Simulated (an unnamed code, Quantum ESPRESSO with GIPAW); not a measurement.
# CH3F: reducing one 13C shielding tensor by hand

A GIPAW calculation (PBEsol, plane-wave PAW, Quantum ESPRESSO with GIPAW in a patched development version; no macroscopic shape term) gives this shielding tensor, in ppm and Cartesian axes, for one C site of CH3F (atom 5; CFH3; site symmetry 1):

```
     75.29       48.18        9.48
     47.54      137.90       19.25
     10.30       19.91       53.33
```

The cell is the P2_1/c form of a database entry, atoms relaxed, static and at 0 K.

Reference lines, from the same functional and files: 13C: δ = (162.2 − σ), zero at TMS, fitted to 6 measured values, from C, KHCO3, Li2CO3, MgCO3, Na2CO3 and SiC, with a scatter of 0.77 ppm r.m.s., on σ without the shape term. Kinds of site that fitted badly were split off after the misses were seen, so the scatter is that of the points kept.

**Task.** Find the isotropic shielding, the principal values, span and skew, and the reduced anisotropy and asymmetry, and turn them into shifts.

1. The isotropic value is a third of the trace: (75.29 + 137.90 + 53.33) / 3 = 88.8 ppm.

2. Line positions depend to first order on the symmetric part alone, (σ + σᵀ)/2. The antisymmetric part, at most 0.4 ppm here, drops out. Less the isotropic value, the symmetric part is

```
    -13.55       47.86        9.89
     47.86       49.06       19.58
      9.89       19.58      -35.51
```

3. For this traceless matrix D, let p = tr(D²)/6 = 1566 and q = det(D)/2 = 61938. With φ = arccos(q / p^(3/2)) / 3 = 0.52°, the eigenvalues are 2√p cos(φ + 120°·m): 79.1, -38.9 and -40.2. So σ11 = 48.7, σ22 = 49.9 and σ33 = 168.0 ppm.

4. Span Ω = σ33 − σ11 = 119.3 ppm. Skew κ = 3(σ_iso − σ22)/Ω = 0.98.

5. In the Haeberlen order, zz is the value farthest from σ_iso (168.0), yy the nearest (49.9). The reduced anisotropy is σ_zz − σ_iso = 79.1 ppm and η = (σ_yy − σ_xx)/(σ_zz − σ_iso) = 0.02.

6. On the shift scale δ = (162.2 − σ): δ_iso = 73.4 ppm, δ11 = 113.6, δ22 = 112.3, δ33 = -5.7 ppm. From the shielding alone, a static powder pattern of a rigid site has its edges at δ11 and δ33 and its peak at δ22; dipolar coupling to nearby protons would widen it unless decoupled. The line's scatter, 0.77 ppm, is the least error to expect on δ_iso.

Measured cost of this study's runs, whether or not they are used above (PBEsol, H3CF, 20 atoms, k-mesh 4×2×3, cutoff 55 Ry), all on 4 MPI ranks of Arm Neoverse V1, shared host:

| program | run | wall time |
| --- | --- | --- |
| Quantum ESPRESSO's pw.x | SCF | 33 s |
| Quantum ESPRESSO's gipaw.x | NMR shieldings | 6.7 min |

Each time is that of one step. Some steps read the files of earlier runs, which need not all be listed here.

[Banner, clock, file and message-heading lines were taken out of the pw.x and gipaw.x logs.]

[Logs are printed without paths, hosts, clocks, repeated set-up lines and the standing remarks that a program may print on its own settings, such as how far it seeks lower states.]

[Hosts, paths, dates, database ids (printed as entryN), source tags and the programs' standing remarks are cut or masked in the printed files.]

[This study's Quantum ESPRESSO runs used a patched development version (8.0dev).]
